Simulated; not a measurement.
Consider CuSO4 (Chalcocyanite), space group Pnma.

```
Cu S O
1.0
     8.40900    0.00000    0.00000
     0.00000    6.70900    0.00000
     0.00000    0.00000    4.83300
Cu S O
4 4 16
Direct
  0.00000 0.00000 0.00000
  0.50000 0.00000 0.50000
  0.50000 0.50000 0.50000
  0.00000 0.50000 0.00000
  0.18363 0.25000 0.44979
  0.31637 0.75000 0.94979
  0.68363 0.25000 0.05021
  0.81637 0.75000 0.55021
  0.12930 0.25000 0.73530
  0.37070 0.75000 0.23530
  0.62930 0.25000 0.76470
  0.87070 0.75000 0.26470
  0.36460 0.25000 0.43850
  0.13540 0.75000 0.93850
  0.86460 0.25000 0.06150
  0.63540 0.75000 0.56150
  0.13280 0.06740 0.30830
  0.36720 0.93260 0.80830
  0.63280 0.43260 0.19170
  0.86720 0.56740 0.69170
  0.86720 0.93260 0.69170
  0.63280 0.06740 0.19170
  0.36720 0.56740 0.80830
  0.13280 0.43260 0.30830
```

Computed with an electronic-structure code: PBEsol with U = 6 eV on Cu d; plane-wave spin-polarised DFT, collinear, default PAW files, self-consistent single point. Settings: cutoff 420 eV, 4×4×6 k-mesh, Fermi-Dirac occupations, smearing width 0.1 eV, search for lower states off, initial order antiferro +--+, supercell matrix ([1, 0, 0], [0, 1, 0], [0, 0, 1]), start orbitals matrices of the lowest run so far, PAW set soft 2, starting moments on Cu, summing to 0 μB. Functional: PBEsol with U = 6 eV on Cu d. The cell is a database entry; whether it is the phase that this substance takes at low temperature was not checked, so the results belong to this structure alone. The program's own search for lower states was off in the run that this rests on.

Question: Predict the site moment.

Opposed moments of equal size cancel, so the cell has no net moment. Symmetry leaves 5 kinds of site among the 24 atoms, and equivalent atoms carry values of equal size. Of the site moment by atom, the largest in size is -0.716 μB, on Cu3.

Site moment by atom:

```csv
atom,site moment (μB)
Cu1,0.716
Cu2,-0.716
Cu3,-0.716
Cu4,0.716
S5,0.002
S6,-0.002
S7,-0.002
S8,0.002
O9,0.011
O10,-0.011
O11,-0.011
O12,0.011
O13,-0.073
O14,0.073
O15,0.073
O16,-0.073
O17,0.030
O18,-0.030
O19,-0.030
O20,0.030
O21,0.030
O22,-0.030
O23,-0.030
O24,0.030
```

Run time: 5.4 s on 1 × NVIDIA GB200 (shared by up to 2 runs) with 32 threads of Arm Neoverse V2, shared host (SCF, PBEsol+U, spin-polarised, CuSO4, 24 atoms, k-mesh 4×4×6, cutoff 420 eV).

[Logs and program files are shortened in this print: banners, set-up blocks, solver, clock and traceback lines can be left out without a mark of their own.]

[Logs are printed without paths, hosts, clocks, repeated set-up lines and the standing remarks that a program may print on its own settings, such as how far it seeks lower states.]

[Hosts, paths, dates, database ids (printed as entryN), source tags and the programs' standing remarks are cut or masked in the printed files.]

[Where a cell is said to come from a database of computed structures, the database is the Materials Project.]
